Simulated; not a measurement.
# The (110) face of bcc V (6-atom slab): surface electronic structure, part 4 of 4

How far below the vacuum do the levels of the (110) face of bcc V (6-atom slab) lie, and where along the normal do they sit?

DFT, PBE, plane-wave PAW, default files, scalar-relativistic.

So far, work function, upper face (eV): step 3 (relaxing the atoms) 4.69; step 4 (layer-resolved bands, DOS and potential) 4.69.

## 5. Constant-energy maps (continued)

A(k, E = -0.50 eV), top over kx and ky. Zero: Fermi level; centre [0, 0, 0]; axes [1, 0, 0], [0, 1, 0].

Values in eV⁻¹, 12 rows by 16 columns, each cell a mean:
```
5.92 5.70 6.54 4.80 4.06 6.01 5.37 4.14 3.58 5.10 4.31 2.99 3.66 4.95 5.34 4.57
4.12 4.51 6.28 4.68 2.69 4.71 6.09 5.08 5.44 4.02 1.55 0.72 1.32 3.02 3.57 2.91
4.18 3.78 5.47 3.57 2.96 3.47 4.77 4.63 4.28 3.13 0.95 0.57 0.91 2.52 5.79 5.94
5.66 5.62 3.15 1.18 0.80 1.34 3.12 3.29 3.31 4.33 2.56 2.17 2.61 5.03 4.07 4.79
4.12 4.32 2.65 0.94 0.57 1.19 3.31 5.71 5.60 6.26 4.79 3.60 5.01 5.97 4.45 3.75
3.34 3.82 4.42 2.63 2.21 3.15 4.84 3.78 4.55 5.59 5.55 3.24 4.56 6.58 5.10 5.60
5.60 5.10 6.58 4.56 3.24 5.55 5.59 4.55 3.78 4.84 3.15 2.21 2.63 4.42 3.82 3.34
3.75 4.45 5.97 5.01 3.60 4.79 6.26 5.60 5.71 3.31 1.19 0.57 0.94 2.65 4.32 4.12
4.79 4.07 5.03 2.61 2.17 2.56 4.33 3.31 3.29 3.12 1.34 0.80 1.18 3.15 5.62 5.66
5.94 5.79 2.52 0.91 0.57 0.95 3.13 4.28 4.63 4.77 3.47 2.96 3.57 5.47 3.78 4.18
2.91 3.57 3.02 1.32 0.72 1.55 4.02 5.44 5.08 6.09 4.71 2.69 4.68 6.28 4.51 4.12
4.57 5.34 4.95 3.66 2.99 4.31 5.10 3.58 4.14 5.37 6.01 4.06 4.80 6.54 5.70 5.92
```
Columns: kx (Å⁻¹) from -2.57 to 2.57; rows upwards: ky (Å⁻¹) from -2.57 to 2.57.

Levels are drawn here with a half width of 0.1 eV, so heights of A(k,E) don't compare between steps with other widths.

In the map at +0.00 eV the intensity peaks 2.40 Å⁻¹ from the map's centre (the map runs past the first zone), and 70 % of the points pass 30 % of that peak; the grid step of 0.21 Å⁻¹ is coarse against sharp contours.

## 6. Other settings

This step: DFT, PBE, plane-wave PAW, default files, scalar-relativistic; changed: kpoints.mp_grid.grid = [8, 8, 1].

Other settings are tried.

input.yaml

```yaml
crystal:
  lattice:
    - [2.6229311405, 0.0, 0.0]
    - [-3.4972415207, 2.4729231946, 0.0]
    - [0.0, 0.0, 24.7080715409]
  atoms:
    - { symbol: V, position: [1.0, 1.0, 0.7071397437], spin: 2.0 }
    - { symbol: V, position: [1.0, 0.5, 0.6278118918], spin: 2.0 }
    - { symbol: V, position: [1.0, 1.0, 0.543338354], spin: 2.0 }
    - { symbol: V, position: [1.0, 0.5, 0.456661646], spin: 2.0 }
    - { symbol: V, position: [1.0, 1.0, 0.3721881082], spin: 2.0 }
    - { symbol: V, position: [1.0, 0.5, 0.2928602563], spin: 2.0 }
magnetization:
  spin_polarized: true
kpoints:
  mp_grid: { grid: [8, 8, 1] }
scf:
  occupations: { method: fermi_dirac, width: 0.05 }
  n_extra_bands: 8
hamiltonian:
  xc: pbe
  pseudopotentials: { kind: paw }
output:
  forces: true
  write_potential: true
  volumetric_format: []
  dos:
    projected: true
    de: 0.05
    e_range: [-30, 12]
    method: { smearing: { sigma: 0.15, scheme: gaussian } }
```

Launch:

```bash
$ dft run input.yaml --threads 4 --pin off --max-ram 12288MiB --backend cpu --events-out ev --progress --plain --runs-dir out
```

Numbers of over 12 decimals in the logs are rounded to 6 here.

The program printed:

```text
[...]
Crystal: 6 atoms, lattice volume = 160.264 Å³
Basis set: ecut = 420 eV, 3149 PW (Γ), exchange–correlation on 36×60×360 points (8 copies of the dense FFT grid, shifted against one another)
Bands: 47, of which v1, the nominal top of the filled ones, is band 39 counted from 1 (38 counted from 0)
Symmetry: 8 space group operations
[...]
k-points: 21 of 64
[...]
Starting moments: Σ|m| = 12 μB on 6 of 6 sites
[...]
SCF iter   1: F=—  HF=-17478.089639 eV  |F-HF|=—  |Δ(HF+E_count)|=         —  Δρ=1.13e-1 (↑1.13e-1 ↓7.64e-2)  dr2=5.46e1  dr2_m=1.21e1  M=1.490 μB ∫|m|=1.775 μB  β_m=0.30  ethr=3.10e-3  ⟨swp⟩=9.0  Hψ=10249  notcnv=0
[...]
SCF iter  18: F=-17472.543110 eV  HF=-17472.543110 eV  |F-HF|=1.57e-9  |Δ(HF+E_count)|=  6.33e-10  Δρ=5.14e-7 (↑5.06e-7 ↓5.14e-7)  dr2=2.03e-9  dr2_m=1.55e-11  M=-0.000 μB ∫|m|=0.000 μB  ethr=1.85e-11  ⟨swp⟩=7.6  Hψ=9935  notcnv=0
SCF 1 converged in 18 iterations: F = -17472.543110 eV  dr2 = 2.03e-9
[...]
SCF converged after 18 iterations
Magnetization: -0.0000 μB (39.0000 up, 39.0000 down)
Absolute magnetization: 0.0000 μB (∫|ρ↑−ρ↓|, with the PAW one-centre terms)
[...]
Per-site moments (μB) at R_I (Å): [(-8.35266654614649e-6, 1.021719), (-1.0608573160427043e-6, 1.021719), (1.7069866524331258e-6, 1.063704), (1.7069866523684407e-6, 1.063704), (-1.0608573160597262e-6, 1.021719), (-8.352666546167475e-6, 1.021719)]
Free energy (F): -17472.543110 eV
[...]
Internal energy: -17472.452658 eV  (E = F + TS)
E sigma→0 (E₀):  -17472.497884 eV
Entropy (-TS):   -0.090452 eV (-15.075 meV/atom)
Fermi energy:    6.192132 eV
[...]
--- Forces (eV/Å), atoms counted from 1 ---
  atom   1  V      0.00000000     0.00000000     0.08605411
  atom   2  V      0.00000000     0.00000000    -0.08653939
  atom   3  V      0.00000000     0.00000000    -0.20649152
  atom   4  V      0.00000000     0.00000000     0.20649152
  atom   5  V     -0.00000000     0.00000000     0.08653939
  atom   6  V      0.00000000     0.00000000    -0.08605411
  max |Σ_I F_I| component: 1.39e-17 eV/Å
--- Band table (eV; the first three rows and the last of 42) ---
  k-point 0 ↑: bands = [... 35 lower, 5.9478, 6.3814, 6.4615, 6.4805, 6.5208, 6.6116, 6.6584, 6.7474, ... 4 higher]
  k-point 1 ↑: bands = [... 35 lower, 5.9232, 6.0809, 6.2092, 6.3472, 6.4218, 6.6770, 6.7915, 6.8065, ... 4 higher]
  k-point 2 ↑: bands = [... 35 lower, 5.6527, 5.7897, 5.8509, 5.9930, 5.9952, 6.0478, 6.0983, 7.5413, ... 4 higher]
  k-point 20 ↓: bands = [... 35 lower, 5.3637, 6.3476, 6.3504, 7.5278, 7.7318, 7.7357, 7.9761, 8.2480, ... 4 higher]
```

Wall time 11 s (4 threads of Arm Neoverse V2, shared host); peak memory 0.71 GiB.

Residual by cycle:

cycle, log10 residual and a bar from the least value:
```
        1        1.7 ##############################
        3        0.5 ##########################
        4       -1.4 #####################
        6       -2.0 ###################
        7       -3.0 ################
        9       -3.6 ###############
       10       -3.9 ##############
       12       -4.2 #############
       13       -5.9 ########
       15       -6.9 #####
       16       -7.6 ###
       18       -8.7
```

The setting was moved on purpose (kpoints.mp_grid.grid = [8, 8, 1]), yet the run converged, and its energy lies within 1 meV an atom of the base run's, at the same geometry.

The two runs compared:

| quantity | this run | sound run | difference |
| --- | --- | --- | --- |
| free energy (eV) | -17472.54 | -17472.54 | -0.00492 |
| energy at zero smearing (eV) | -17472.50 | -17472.50 | -0.00177 |
| smearing term TS (eV) | 0.090452 | 0.084146 | 0.00631 |
| Fermi energy (eV) | 6.1921 | 6.2051 | -0.0130 |
| gap by band count (eV) | -1.6479 | -1.6741 | 0.0262 |
| magnetization (μB) | -2.122e-5 | 3.371e-5 | -5.5e-5 |
| absolute magnetization (μB) | 3.858e-5 | 3.708e-5 | 1.5e-6 |
| share of occupied states in no projected shell (of the occupied states in the window) | 0.0261 | 0.0264 | -3.0e-4 |
| DOS at the Fermi level (states/eV/cell) | 11.057 | 10.285 | 0.772 |
| work function, upper face (eV) | 4.6991 | 4.6852 | 0.0139 |

## 7. What came out

```
work function                                                                : 4.69 eV
V 3d centre of the filled part above −10 eV, from the plotted curve, layer 1 : -1.24 eV
V 3d centre of the filled part above −10 eV, from the plotted curve, layer 3 : -1.32 eV
V 3d centre of the filled part above −10 eV, from the plotted curve, middle  : -1.32 eV
```

In words: The Fermi level of the (110) face of bcc V (6-atom slab) lies 4.69 eV below the vacuum. Only the strongest levels a point were stored, too few to count surface states. In the main run, from 1486.7 eV towards hard X-rays the V 4s share grows by 55 points, as its cross section falls more slowly with photon energy than those of the shells it gains on. Small or evenly spaced maxima in the DOS and spectra can be ripples of the k-mesh or the slab's few quantum-well levels. The slab's own atoms span 10.2 Å, so bulk bands appear as a few quantum-well levels, and states of the two faces can mix.

[Logs are printed without paths, hosts, clocks, repeated set-up lines and the standing remarks that a program may print on its own settings, such as how far it seeks lower states.]

[Hosts, paths, dates, database ids (printed as entryN), source tags and the programs' standing remarks are cut or masked in the printed files.]

[Maps of the electrostatic potential energy from the program leave out the sawtooth potential of an applied field or a dipole correction, so their vacuum need not be flat; work functions include it.]
